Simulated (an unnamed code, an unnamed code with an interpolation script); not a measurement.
# Settings in Wannier-interpolated G0W0: NaTaO3 (P4/mbm), part 2 of 2

Aim: vary the Wannier model and the GW settings for NaTaO3 (P4/mbm) and see what the interpolated bands lose.

unnamed code; maximally localised Wannier functions, LDA, plane waves, PAW; PAW set soft_1. Known limits of the many-body steps: not at the basis limit; no spin-orbit coupling; coarse k mesh.

So far. Step 4 (Wannier model on 4×4×4): Near the gap the model misses directly solved bands by 2.0 meV r.m.s. and by 29 meV at most in the window tested. This tests the starting bands, not the corrections carried with them.

### 5. A faulty Wannier input

File input.yaml:

```yaml
crystal:
  lattice:
    - [5.5503, 0.0, 0.0]
    - [0.0, 5.5503, 0.0]
    - [0.0, 0.0, 3.9335]
  atoms:
    - { symbol: Na, position: [0.0, 0.5, 0.5] }
    - { symbol: Na, position: [0.5, 0.0, 0.5] }
    - { symbol: Ta, position: [0.0, 0.0, 0.0] }
    - { symbol: Ta, position: [0.5, 0.5, 0.0] }
    - { symbol: O, position: [0.0, 0.0, 0.5] }
    - { symbol: O, position: [0.5, 0.5, 0.5] }
    - { symbol: O, position: [0.2741, 0.7741, 0.0] }
    - { symbol: O, position: [0.2259, 0.2741, 0.0] }
    - { symbol: O, position: [0.7259, 0.2259, 0.0] }
    - { symbol: O, position: [0.7741, 0.7259, 0.0] }
kpoints:
  mp_grid: { grid: [4, 4, 4] }
hamiltonian:
  xc: lda
  pseudopotentials: { kind: paw, paw: { folder: soft_1 }, xc_functional: pbe }
scf:
  occupations: { method: fixed }
  n_extra_bands: 64
output:
  wannier:
    kmesh: [4, 4, 4]
    projections: [{ species: O, l: p, shell: 2 }, { species: Ta, l: d, shell: 5 }]
    minimise: true
    write_hr: true
    seedname: w
    conv_tol: 1.0e-06
    max_iter: 20000
    stability_check: false
    disentanglement:
      window: [-5.82, 13.73]
      frozen_window: [-5.82, 4.65]
      conv_tol: 1.0e-08
```

Run with:

```sh
dft run input.yaml --threads 2 --pin off --max-ram 92160MiB --backend cuda --events-out ev --progress --plain --runs-dir out --devices 1 --max-vram 13GiB
```

Numbers of over 12 decimals in the logs are rounded to 6 here.

The log of the run:

```text
scf.n_extra_bands = 64 over 40 filled bands (N_el = 80.0): the run solves 104 bands
GPUs: using 1 of 1 available (devices: 1).
Engine: dft, x86_64-unknown-linux-gnu
Pseudopotentials: kind: paw
Pseudopotential: Na, paw, valence charge 9, recommended cutoff 420 eV (normal), soft_1/Na.paw
Pseudopotential: Ta, paw, valence charge 13, recommended cutoff 420 eV (normal), soft_1/Ta.paw
Pseudopotential: O, paw, valence charge 6, recommended cutoff 420 eV (normal), soft_1/O.paw
Functional definition: SPW92
  exchange = slater_x
  correlation = pw_c
device memory: the entry about to start is reckoned to put 2.6 GiB on a device that reports 42.7 GiB free (of which the cap on the GPU budget leaves the run 13.0 GiB)
GPU FFT provider: cuFFT
GPU libraries: cuBLAS 13.8.2, cuFFT 12.4.0, cuSOLVER 12.3.4
Crystal: 10 atoms, lattice volume = 121.175 Å³
Basis set: ecut = 420 eV, 2393 PW (Γ)
Bands: 104, of which v1, the nominal top of the filled ones, is band 40 counted from 1 (39 counted from 0)
Symmetry: 16 space group operations
Space group: P4/mbm (ITA 127), of the structure as read, at distance tolerance 4.9e-5 Å
k-points: 18 of 64
Non-local potential: Na, projectors of the file, l = 0: 3, l = 1: 2, l = 2: 1
Non-local potential: Ta, projectors of the file, l = 0: 3, l = 1: 2, l = 2: 2, l = 3: 1
Non-local potential: O, projectors of the file, l = 0: 2, l = 1: 2, l = 2: 1
PAW form: soft (Blöchl's): semilocal exchange-correlation on the pseudo side does not see the compensation charge
[...]
NSCF: frozen V_eff on 18 k-points
[...]
device memory: the entry about to start is reckoned to put 2.3 GiB on a device that reports 39.4 GiB free (of which the cap on the GPU budget leaves the run 13.0 GiB)
NSCF: frozen V_eff on 22 k-points
the Wannier pass solved 22 of the 64 points of its mesh, and has the states at the others by symmetry: states obtained by the crystal's operations at points that were solved too leave a residual of 5.99e-13 eV (read by the count's bands and the next), within 6.67e-6 eV
SCF converged after 9 iterations
Free energy (F): -25643.412227 eV
Harris-Foulkes:  -25643.412227 eV  (|F-HF|=1.56e-9)
Internal energy: -25643.412227 eV  (E = F + TS)
E sigma→0 (E₀):  -25643.412227 eV
Fermi energy:    7.340806 eV
--- Per-component energies (eV) ---
  E_band       = -838.500707
  E_kinetic    = 2007.712604
  E_local      = -6227.049038  (includes V_loc(G=0)·N_el)
  E_nonlocal   = 876.697670
  E_hartree    = 2142.936560
  E_xc         = -1128.672153
  E_vxc        = -1101.393813  (∫ρ·V_xc dr)
  E_paw        = -17576.409766  (= ΣΔE_a)
  E_vpaw       = -680.345253  (= ΣTr[D̂ρ^β])
  E_aug_tail   = 0.005176  (compensation charges beyond the density's cutoff)
  E_ewald      = -5740.014583
  E_core_change = 1.381303  (= ΣΔE_core)
  E_smearing   = -0.000000  (= −TS)
  E_closure    = -0.000000  (closes the sum)
  Σ components = -25643.412227   (vs F -25643.412227, Δ=0.00e0)
--- Band table (eV; the first three rows and the last of 18) ---
  k-point 0: bands = [... 36 lower, 6.5985, 6.6165, 6.6165, 7.1850, 9.5914, 9.5914, 9.6586, 12.0261, ... 60 higher]
  k-point 1: bands = [... 36 lower, 6.5475, 6.7438, 6.7438, 7.2039, 9.7087, 11.1558, 11.1558, 13.0633, ... 60 higher]
  k-point 2: bands = [... 36 lower, 6.5443, 7.2196, 7.3408, 7.3408, 9.7600, 12.5475, 12.5475, 13.6586, ... 60 higher]
  k-point 17: bands = [... 36 lower, 5.7575, 5.7575, 7.3117, 7.3117, 12.4859, 12.4859, 12.6053, 12.6053, ... 60 higher]
```

Elapsed: 9.1 s, on 1 × NVIDIA H100 80GB HBM3 (shared by 6 runs) with 2 threads of AMD EPYC 7R13 (Zen 3), shared host; peak memory 0.99 GiB.

The self-consistent loop converged; the step after it was not made. The program's words: output.wannier: at mesh point 0 (counted from 0) output.wannier.disentanglement.window holds 25 states for 28 functions, beside 0 of inner shells that are left out. Raise the window's top, and output.wannier.disentanglement.top_band where it is typed. No Wannier file is written

The fault put into this input: windows typed from the Fermi level.

### 6. G0W0: 4×4×4 mesh, 505 empty bands, screening to 150 eV, PAW set soft_1 files

Now the one-shot GW correction: screening in the RPA, then the self-energy of the levels asked for.

This step: G0W0 on LDA, plane waves, PAW; PAW set soft_1.

input.yaml, the sections that differ from step 5:

```yaml
scf:
  occupations: { method: fixed }
gw:
  n_empty_bands: 505
  ecut_chi: 150.0
  qp_bands: [v18, c6]
  screening: { model: contour_deformation }
# crystal, kpoints, hamiltonian: as in step 5
# output: removed
```

The log of the run:

```text
GPUs: using 1 of 1 available (devices: 1).
[...]
GPU FFT provider: cuFFT
GPU libraries: cuBLAS 13.8.2, cuFFT 12.4.0, cuSOLVER 12.3.4
Crystal: 10 atoms, lattice volume = 121.175 Å³
Basis set: ecut = 420 eV, 2393 PW (Γ)
Bands: 50, of which v1, the nominal top of the filled ones, is band 40 counted from 1 (39 counted from 0)
Symmetry: 16 space group operations
[...]
k-points: 18 of 64
[...]
0    30      4.6273   -25.3726     4.9532   -19.7766  0.7102     3.9745     3.9846  root
[...]
17    43     12.6053   -15.4585    -5.1508   -21.8079  0.7440    13.8395    13.8039  root
    17    44     12.6053   -15.4585    -5.1508   -21.8079  0.7440    13.8395    13.8039  root
    17    45     14.0018   -15.1202    -6.0892   -22.3997  0.7152    15.2391    15.1921  root
    17    46     14.0018   -15.1202    -6.0892   -22.3997  0.7152    15.2391    15.1921  root
[key lines of the parts left out:]
SCF converged after 10 iterations
Free energy (F): -25643.412227 eV
Fermi energy:    7.340833 eV
```

The job ended after 2.1 min (1 × NVIDIA H100 80GB HBM3 (shared by 6 runs) with 2 threads; peak memory 1.8 GiB).

The G0W0 gap on the mesh is 3.758 eV.

### 7. G0W0: 2×2×2 mesh, 505 empty bands, screening to 150 eV, PAW set soft_1 files

Edit input.yaml of step 6 so:

```diff
@@ -17,3 +17,3 @@
 kpoints:
-  mp_grid: { grid: [4, 4, 4] }
+  mp_grid: { grid: [2, 2, 2] }
 hamiltonian:
```

The log of the run:

```text
GPUs: using 1 of 1 available (devices: 1).
[...]
GPU FFT provider: cuFFT
GPU libraries: cuBLAS 13.8.2, cuFFT 12.4.0, cuSOLVER 12.3.4
Crystal: 10 atoms, lattice volume = 121.175 Å³
Basis set: ecut = 420 eV, 2393 PW (Γ)
Bands: 50, of which v1, the nominal top of the filled ones, is band 40 counted from 1 (39 counted from 0)
Symmetry: 16 space group operations
[...]
k-points: 6 of 8
[...]
0    30      4.6560   -25.3930     5.1856   -19.6408  0.6952     4.0798     4.0895  root
[...]
5    43     12.5900   -15.5263    -5.2210   -21.8522  0.7308    13.7290    13.6949  root
     5    44     12.5900   -15.5263    -5.2210   -21.8522  0.7308    13.7290    13.6949  root
     5    45     13.9476   -15.1328    -6.1664   -22.3929  0.7053    15.0873    15.0412  root
     5    46     13.9476   -15.1328    -6.1664   -22.3929  0.7053    15.0873    15.0412  root
[key lines of the parts left out:]
SCF converged after 9 iterations
Free energy (F): -25642.734959 eV
Fermi energy:    7.403119 eV
```

Run time: 14 s. Hardware: 1 × NVIDIA H100 80GB HBM3 (shared by 6 runs) with 2 threads; peak memory 1.4 GiB; 17 s of CPU time.

The G0W0 gap on the mesh is 3.459 eV.

### 8. G0W0: 4×4×4 mesh, 234 empty bands, screening to 90 eV, PAW set soft_1 files

Edit input.yaml of step 7 so:

```diff
@@ -17,3 +17,3 @@
 kpoints:
-  mp_grid: { grid: [2, 2, 2] }
+  mp_grid: { grid: [4, 4, 4] }
 hamiltonian:
@@ -24,4 +24,4 @@
 gw:
-  n_empty_bands: 505
-  ecut_chi: 150.0
+  n_empty_bands: 234
+  ecut_chi: 90
   qp_bands: [v18, c6]
```

The log of the run:

```text
GPUs: using 1 of 1 available (devices: 1).
[...]
GPU FFT provider: cuFFT
GPU libraries: cuBLAS 13.8.2, cuFFT 12.4.0, cuSOLVER 12.3.4
Crystal: 10 atoms, lattice volume = 121.175 Å³
Basis set: ecut = 420 eV, 2393 PW (Γ)
Bands: 50, of which v1, the nominal top of the filled ones, is band 40 counted from 1 (39 counted from 0)
Symmetry: 16 space group operations
[...]
k-points: 18 of 64
[...]
0    30      4.6273   -25.3726     5.1395   -19.7766  0.7142     4.1677     4.1709  root
[...]
17    43     12.6053   -15.4585    -4.9049   -21.8079  0.7494    14.1021    14.0497  root
    17    44     12.6053   -15.4585    -4.9049   -21.8079  0.7494    14.1021    14.0497  root
    17    45     14.0018   -15.1202    -5.8425   -22.3997  0.7208    15.5075    15.4388  root
    17    46     14.0018   -15.1202    -5.8425   -22.3997  0.7208    15.5075    15.4388  root
[key lines of the parts left out:]
SCF converged after 10 iterations
Free energy (F): -25643.412227 eV
Fermi energy:    7.340833 eV
```

It took 48 s on 1 × NVIDIA H100 80GB HBM3 (shared by 6 runs) with 2 threads; peak memory 1.4 GiB; 81 s of CPU time.

The G0W0 gap on the mesh is 3.701 eV.

### 9. G0W0: 4×4×4 mesh, 505 empty bands, screening to 150 eV, plasmon pole, PAW set soft_1 files

Edit input.yaml of step 8 so:

```diff
@@ -24,5 +24,5 @@
 gw:
-  n_empty_bands: 234
-  ecut_chi: 90
+  n_empty_bands: 505
+  ecut_chi: 150.0
   qp_bands: [v18, c6]
-  screening: { model: contour_deformation }
+  screening: { model: godby_needs }
```

The log of the run:

```text
GPUs: using 1 of 1 available (devices: 1).
[...]
GPU FFT provider: cuFFT
GPU libraries: cuBLAS 13.8.2, cuFFT 12.4.0, cuSOLVER 12.3.4
Crystal: 10 atoms, lattice volume = 121.175 Å³
Basis set: ecut = 420 eV, 2393 PW (Γ)
Bands: 50, of which v1, the nominal top of the filled ones, is band 40 counted from 1 (39 counted from 0)
Symmetry: 16 space group operations
[...]
k-points: 18 of 64
[...]
17    42     12.4859   -15.3958    -4.9120   -21.6957  0.7950    13.8976    13.8739  root
    17    43     12.6053   -15.4585    -4.8762   -21.8079  0.7962    14.0281    14.0785  root ?
    17    44     12.6053   -15.4585    -4.8762   -21.8079  0.7962    14.0281    14.0785  root ?
    17    45     14.0018   -15.1202    -5.7148   -22.3997  1.3757    16.7315    15.5665  root ?
    17    46     14.0018   -15.1202    -5.7148   -22.3997  1.3757    16.7315    15.5665  root ?
[key lines of the parts left out:]
SCF converged after 10 iterations
Free energy (F): -25643.412227 eV
Fermi energy:    7.340833 eV
```

Run time: 3.7 min. Hardware: 1 × NVIDIA H100 80GB HBM3 (shared by 6 runs) with 2 threads; peak memory 3.7 GiB.

The G0W0 gap on the mesh is 3.764 eV.

### 10. Interpolated results

Times are wall times on 1 × NVIDIA H100 80GB HBM3 (shared by 6 runs) with 2 threads of AMD EPYC 7R13 (Zen 3), shared host, good to a factor of about two.

| GW mesh | empty bands | cutoff (eV) | frequency | gap on mesh (eV) | gap over zone (eV) | direct gap (eV) | valence width (eV) | GW time |
| --- | --- | --- | --- | --- | --- | --- | --- | --- |
| 4×4×4 | 505 | 150 | contour deformation | 3.758 | 3.758 | 3.925 | 5.752 | 2.1 min |
| 2×2×2 | 505 | 150 | contour deformation | 3.459 | 3.582 | 3.766 | 5.801 | 14 s |
| 4×4×4 | 234 | 90 | contour deformation | 3.701 | 3.701 | 3.873 | 5.764 | 48 s |
| 4×4×4 | 505 | 150 | plasmon pole | 3.764 | 3.764 | 3.930 | 6.033 | 3.7 min |

### 11. What came out

```json
{
  "4×4×4 mesh, 505 empty bands, screening to 150 eV, PAW set soft_1 files": "3.76 eV",
  "2×2×2 mesh, 505 empty bands, screening to 150 eV, PAW set soft_1 files": "3.58 eV",
  "4×4×4 mesh, 234 empty bands, screening to 90 eV, PAW set soft_1 files": "3.70 eV",
  "4×4×4 mesh, 505 empty bands, screening to 150 eV, plasmon pole, PAW set soft_1 files": "3.76 eV"
}
```

**Reading.** The largest change, −0.18 eV in the gap over the zone, comes with 2×2×2 mesh, 505 empty bands, screening to 150 eV, PAW set soft_1 files. The first run is a reference, not a converged one, and where a row moves several settings no single cause can be named. Rows on another GW mesh add that mesh's corrections to the bands of the one model. With 2×2×2 mesh, 505 empty bands, screening to 150 eV, PAW set soft_1 files the gap over the zone moves by −0.18 eV and that on the mesh by −0.30 eV. With 4×4×4 mesh, 234 empty bands, screening to 90 eV, PAW set soft_1 files the gap over the zone moves by −0.06 eV and that on the mesh by −0.06 eV. With 4×4×4 mesh, 505 empty bands, screening to 150 eV, plasmon pole, PAW set soft_1 files the gap over the zone moves by +0.01 eV and that on the mesh by +0.01 eV. Gaps over the zone and on the mesh differ where an edge lies off the mesh, or where a GW run starts from another density: the starting gap over the zone is 2.251 eV, on the GW meshes it is 2.251 eV and 2.118 eV. The 4×4×4 mesh is coarse for this cell (its supercell is 16 Å along the shortest edge). The RPA ε∞ on it, from the LDA start, is 5.19 and 5.38; such meshes misread the long-range screening, most where the gap is narrow. The many-body steps are scalar-relativistic: spin-orbit coupling is not in them.

[Paths, hosts, dates, memory and timing lines, banners, echoed tables and standing remarks are left out of the program output.]

[Logs are printed without paths, hosts, clocks, repeated set-up lines and the standing remarks that a program may print on its own settings, such as how far it seeks lower states.]

[Runs of the session that timed out or met a known fault of the program may be left out.]

[Hosts, paths, dates, database ids (printed as entryN), source tags and the programs' standing remarks are cut or masked in the printed files.]
